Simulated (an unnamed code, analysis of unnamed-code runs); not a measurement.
**Where Ge_Si puts its levels in the gap of SiO2 (P3_121)**

Charge states of Ge_Si in SiO2 (P3_121), set against the band edges. Model: a cell of 72 host atoms with 1 Si taken out and 1 Ge put in.

Main program and level: unnamed code; place-levels on PBE runs: charge-transition levels and formation energies with image-charge correction and potential alignment at the atomic sites; PAW set soft_1.

**1. The starting structure**

The cell holds 72 atoms: 23 Si, 48 O and 1 Ge. Cell: a = 10.042 Å, b = 10.042 Å, c = 11.019 Å, α = 90.0°, β = 90.0°, γ = 120.0°. It derives from SiO2 (space group P3_121). Nearest the centre at fractional (0.262, 0.262, 0.500): Ge10 at 0.00 Å, O14 at 1.63 Å, O9 at 1.63 Å, O4 at 1.63 Å, O16 at 1.63 Å, Si12 at 3.12 Å, Si30 at 3.12 Å, Si2 at 3.12 Å.

Known beforehand: the electronic dielectric constant, (2.49, 2.49, 2.52), and the static one, (4.64, 4.64, 4.86), computed on the host (DFPT, PBEsol, on the r2SCAN cell), and a cell off the functional's own equilibrium shifts the ionic part.

The cell's shortest repeat is 10.0 Å.

**2. What was run first**

A transition level is the Fermi level at which two charge states cost the same, so each charge needs its own total energy, at its own relaxed structure.

Random displacements of about 0.05 Å break the site symmetry at the start, so that the relaxation can reach a distorted minimum if there is one. Forces are taken at the zone centre alone. The cell holds 1 electron fewer than the neutral one, with a uniform background that keeps it neutral on the whole. The electron count is odd, so at least one spin is unpaired; this run locks the moment at 1 μB.

The sampling was tested on the host first: at the k-points planned (1x1x1 Gamma-centred) its energy lies 0.001 eV an atom from the dense-mesh value, under the bound of 0.02 eV set for this test; that bounds the host's error, not the defect's.

One of the inputs; charge, spin and start change from state to state.

qp1_M1.relax_smeared/input.yaml reads:

```yaml
crystal:
  lattice:
    - [10.04161212, 0.0, 0.0]
    - [-5.02080606, 8.69629119, 0.0]
    - [0.0, 0.0, 11.01850023]
  atoms:
    - { symbol: Si, position: [0.26176461, 0.26176461, 0.0] }
    - { symbol: Si, position: [0.0, 0.23823539, 0.33333333] }
[... 1 atom line left out ...]
    - { symbol: O, position: [0.1279374, 0.20722399, 0.39723509] }
[... 1 atom line left out ...]
    - { symbol: O, position: [0.07928659, 0.3720626, 0.23056842] }
[... 1 atom line left out ...]
    - { symbol: O, position: [0.3720626, 0.07928659, 0.26943158] }
    - { symbol: O, position: [0.42071341, 0.29277601, 0.43609824] }
    - { symbol: Ge, position: [0.26176461, 0.26176461, 0.5] }
[... 1 atom line left out ...]
    - { symbol: Si, position: [0.23823539, 0.0, 0.66666667] }
[... 1 atom line left out ...]
    - { symbol: O, position: [0.29277601, 0.42071341, 0.56390176] }
    - { symbol: O, position: [0.07928659, 0.3720626, 0.73056842] }
    - { symbol: O, position: [0.20722399, 0.1279374, 0.60276491] }
    - { symbol: O, position: [0.3720626, 0.07928659, 0.76943158] }
[... 8 atom lines left out ...]
    - { symbol: O, position: [0.3720626, 0.57928659, 0.26943158] }
[... 3 atom lines left out ...]
    - { symbol: Si, position: [0.23823539, 0.5, 0.66666667] }
[... 1 atom line left out ...]
    - { symbol: O, position: [0.29277601, 0.92071341, 0.56390176] }
[... 2 atom lines left out ...]
    - { symbol: O, position: [0.3720626, 0.57928659, 0.76943158] }
[... 2 atom lines left out ...]
    - { symbol: Si, position: [0.5, 0.23823539, 0.33333333] }
[... 1 atom line left out ...]
    - { symbol: O, position: [0.6279374, 0.20722399, 0.39723509] }
[... 1 atom line left out ...]
    - { symbol: O, position: [0.57928659, 0.3720626, 0.23056842] }
[... 2 atom lines left out ...]
    - { symbol: O, position: [0.92071341, 0.29277601, 0.43609824] }
[... 5 atom lines left out ...]
    - { symbol: O, position: [0.57928659, 0.3720626, 0.73056842] }
[... 20 atom lines left out ...]
    - { symbol: O, position: [0.92071341, 0.79277601, 0.93609824] }
  host:
    repeats: [2, 2, 2]
    atoms:
      - { symbol: Si, position: [0.52352922, 0.52352922, 0.0] }
      - { symbol: Si, position: [0.0, 0.47647078, 0.66666667] }
      # ... 7 more atoms of the perfect host
total_charge: 1
basis:
  ecutwfc: 420
  xc_grid: 2
hamiltonian:
  xc: pbe
  pseudopotentials: { kind: paw, paw: { folder: soft_1 } }
kpoints:
  mp_grid: { grid: [1, 1, 1] }
magnetization:
  spin_polarized: true
  initial_magnetization: 1
  spin_locking: { lock_magnetization: hard }
scf:
  occupations: { method: fermi_dirac, width: 0.01 }
  max_iter: 80
output:
  forces: true
  charged_corrections:
    epsilon: [2.49, 2.49, 2.52]
    static_epsilon: [4.64, 4.64, 4.86]
    defect_position: [0.261765, 0.261765, 0.5]
relax:
  f_tol: 0.01
  max_steps: 80
  random_displacement: { amplitude: 0.05, seed: 8219 }
checkpoint:
  write: "../qp1_M1.relax_smeared.run"
  compress: false
  write_wavefunctions: true
  write_every: 100000
```

The run is started by

```console
> dft run input.yaml --threads 4 --pin off --max-ram 7536MiB --backend cpu --events-out ev --progress --plain --runs-dir out
```

The run of this state that the levels use, under PBE:

qp1_M1.point/input.yaml reads:

```yaml
crystal:
  checkpoint: "../qp1_M1.relax_smeared.run"
  host: checkpoint
total_charge: 1
basis:
  ecutwfc: 420
  xc_grid: 2
hamiltonian:
  xc: pbe
  pseudopotentials: { kind: paw, paw: { folder: soft_1 } }
kpoints:
  mp_grid: { grid: [1, 1, 1] }
magnetization:
  spin_polarized: true
  initial_magnetization: 1
  spin_locking: { lock_magnetization: hard }
scf:
  occupations: { method: fermi_dirac, width: 0.01 }
  max_iter: 80
output:
  forces: true
  eigenvalues: true
  charged_corrections:
    epsilon: [2.49, 2.49, 2.52]
    static_epsilon: [4.64, 4.64, 4.86]
    defect_position: [0.261765, 0.261765, 0.5]
  eigenstates: { localisation: true }
  populations: true
  efg: {}
  band_densities: [{ bands: [v1, v1] }, { bands: [c1, c1] }]
  write_density: true
  write_potential: true
  volumetric_format: npy
checkpoint:
  read: "../qp1_M1.relax_smeared.run"
  write: "../qp1_M1.point.run"
  compress: false
  write_wavefunctions: false
  write_every: 100000
```

Relaxations under PBE at the zone centre alone; times on 4 threads of Arm Neoverse V2, shared host:

```csv
charge,moment (μB),occupations,outcome,steps,largest displacement against the far atoms (Å),time
0,0,fermi-dirac,converged,6,0.21,29 s
+1,1,fermi-dirac,converged,9,0.22,2.3 min
```

Single points under PBE at the zone centre alone; times on 4 threads of Arm Neoverse V2, shared host:

```csv
charge,moment (μB),occupations,outcome,time
0,0,fermi-dirac,converged,4.7 s
+1,1,fermi-dirac,converged,15 s
```

Distances (Å) from Ge10 to the nearest atoms after relaxation with PBE:

```csv
charge,moment (μB),1.,2.,3.,4.,5.,6.
0,0,O 1.75,O 1.75,O 1.75,O 1.75,Si 3.15,Si 3.15
+1,1,O 1.75,O 1.75,O 1.75,O 1.75,Si 3.15,Si 3.15
```

**3. Placing the levels, PBE**

A charged cell interacts with its images and the background, and its potential has another zero than the host's. place-levels removes the first by a point-charge model, screened by the static dielectric constant since the ions have relaxed around the charge, and the second by comparing potentials at atoms far from the defect.

The host is a run of the defect-free crystal in the same cutoffs, grids and k-points, so that basis and sampling errors cancel in part in the differences. Its band edges come from a run of the primitive cell that searches the zone for them. The host is run in a cell of 18 atoms on a matching mesh. Chemical potentials are energies per atom of Si (diamond) and Ge (diamond), run with the same functional and cutoff.

levels.point.yaml reads:

```yaml
host:
  run: host.point.run
  levels_from: { run: edges.point.run }
states: [q0.point.run, qp1_M1.point.run]
geometry_from:
  q0.point.run: q0.relax_smeared.run
  qp1_M1.point.run: qp1_M1.relax_smeared.run
  host.point.run: host.relax.run
chemical_potentials:
  Si:
    energy: -635.811046
    dataset: <sha256 of the dataset>
  Ge:
    energy: -4294.989937
    dataset: "<sha256 of the dataset>"
epsilon: [2.49, 2.49, 2.52]
static_epsilon: [4.64, 4.64, 4.86]
vertical:
  - { from: qp1_M1.point.run, to: qp1_M1.point_neutral.run }
```

The run is started by

```console
> dft place-levels levels.point.yaml -- --threads 4 --pin off --max-ram 7536MiB
```

Numbers of over 12 decimals in the logs are rounded to 6 here.

The log of the run:

```text
[... repeated set-up lines and file paths are left out, and long positions are rounded to six places ...]
(+1/0) 0.000 eV above the valence edge (-0.230 eV without the band-filling correction), 5.684 eV under the conduction edge
formation energy of charge +1: +3.733 eV with the Fermi level at the valence edge
formation energy of charge 0: +3.733 eV with the Fermi level at the valence edge
vertical +1 to 0: no energy, since no alignment is typed
  the change from vertical[0].from (qp1_M1.point.run) to vertical[0].to (qp1_M1.point_neutral.run): by its potential at epsilon [2.49, 2.49, 2.52] it stands at 0.701 0.701 1.000, with an rms radius of about 7.1 Å (3.8 3.8 4.7 Å across the planes of the cell's [...]
  edges by pbe of host.levels_from (edges.point.run), its mesh sampled to repeats of 27.55 Å (the valence edge +0.013 eV and the conduction edge -0.000 eV from those of the host's own run), gap 5.684 eV; the host is sampled to repeats of 10.04 Å
  the defect's cells are sampled to repeats of 10.04 Å, like sampling
  charge +1: -46235.2601 eV with its correction of +0.308 eV, at epsilon [4.64, 4.64, 4.86], aligned at sites: -0.1312 eV, mean over 31 atomic sites at or beyond 5.02 Å from the defect at [0.2618, 0.2618, 0.5000], with +0.000000 for the charge's moments and [...]
  states[1] (qp1_M1.point.run): levels filled in part (TS 0.014 eV): its energy is of no whole electron's
  charge 0: +0.000 eV for its dipole among its images, +0.000 omitted
  of states[1] (qp1_M1.point.run): it parts from the run at its places by a charge that spreads by about 3.8 Å along one vector (1.5 Å or more is wide), by its potential at epsilon [2.49, 2.49, 2.52], taken for that of held ions (one typed too small widens [...]
  of states[0] (q0.point.run): its only k-point is the zone centre, where a defect's energies can be off by tenths of an eV or more: see "From the zone centre to a mesh" in the quickstart; [...]
  vertical[0].from (qp1_M1.point.run): levels filled in part (TS 0.014 eV): its energy is of no whole electron's
  of vertical[0].from (qp1_M1.point.run): its only k-point is the zone centre, where a defect's energies can be off by tenths of an eV or more: see "From the zone centre to a mesh" in the quickstart; stability_check_not_made; [...]
  of vertical[0].to (qp1_M1.point_neutral.run): its only k-point is the zone centre, where a defect's energies can be off by tenths of an eV or more: see "From the zone centre to a mesh" in the quickstart
```

Elapsed: 0.2 s, on 4 threads of Arm Neoverse V2, shared host.

Levels between the charges placed, in eV above the valence top:

```csv
,gap (eV),(+1/0)
PBE,5.68,0.00
```

Corrections by state:

```csv
charge,moment (μB),image terms and alignment (eV),band filling (eV),ε used,"over the lowest of its charge, as the program ranks them, band filling apart (eV)"
+1,1.0,0.308,-0.230,"principal values (4.64, 4.64, 4.86)",0.000
0,0.0,0.000,-,-,0.000
```

The charged structures listed were also run neutral, and place-levels reads from each pair, by the potential or the spins, how wide the charge is by which they differ; that can be the carrier of either run.

```csv
charge,rms radius (Å),spread where it is widest against the cell (Å),wide from (Å),reading
+1,7.1,3.76,1.51,wide
```

The neutral runs of these pairs need not share the spin of the lowest neutral state, and very wide values only mean spread over the cell.

From the program's caveats on the states, each cut to its opening words:

- charge +1 (1 μB): it parts from the run at its places by a charge that spreads by about 3.8 Å along one vector (1.5 Å or more is wide), by its potential at epsilon [2.49, 2.49, [...]
- charge +1 (1 μB), 0: its only k-point is the zone centre, where a defect's energies can be off by tenths of an eV or more
- charge +1 (1 μB): a band-filling correction moves a carrier to the host's band edge, which changes its energy by -0.230 eV
- charge +1 (1 μB): flagged: stability check not made
- charge 0: its displacements don't fall off away from the defect: farther atoms stand 0.03 Å off the host's places

Formation energies (eV), elemental references (Δμ(Si) = 0.00 eV, Δμ(Ge) = 0.00 eV):

```csv
charge,Fermi level at the valence top,at the conduction bottom
+1,3.73,9.42
0,3.73,3.73
```

**4. Outcome**

| Quantity | Value |
| --- | --- |
| gap of the host | 5.68 eV (PBE) |
| level (plus 1/0) | 0.00 eV above the valence top (-0.23 eV above the valence top without the band-filling term) |
| lowest of the charges placed, just above the valence top (0.02 eV) | 0 |
| lowest of the charges placed, just below the conduction bottom (0.02 eV) | 0 |
| lowest formation energy at mid-gap of the charges run, elemental references | 3.73 eV |

In words: Of the charges placed (0 and +1), 0 is the lowest from 0.02 eV above the valence top to 0.02 eV below the conduction bottom, a gap of 5.68 eV. Charges below 0 were not placed, so these runs say nothing of levels that involve them. States placed: +1 at 1 μB; 0 at 0 μB. Other spin states or structures, where not listed, weren't placed. The program finds carriers beyond a band edge of the host and adds a band-filling term at charge +1 (-0.23 eV); steps to such a charge show no bound level, and a defect level inside a band would be read the same way. Ge is taken at its element; compounds, which aren't counted here, bound the chemical potentials and would shift these formation energies. Limits: sampling at the zone centre alone can move energies of charged and open-shell states by tenths of an eV or more in cells of this size; PBE makes the gap too small and tends to spread out bound carriers; where a gas molecule sets a chemical potential or the host's formation energy, its binding is uncorrected.

[Logs are printed without paths, hosts, clocks, repeated set-up lines and the standing remarks that a program may print on its own settings, such as how far it seeks lower states.]

[Hosts, paths, dates, database ids (printed as entryN), source tags and the programs' standing remarks are cut or masked in the printed files.]

[Where a table of states has a column of steps, it counts the stored structures, which are thinned; the runs took as many ionic steps or more.]

[A defect's name tells the site on which it was built; relaxed atoms can leave that site.]

[For some hosts the program warned that the k-mesh of the response run may be too coarse for force constants and the static dielectric constant; such warnings are not shown here.]
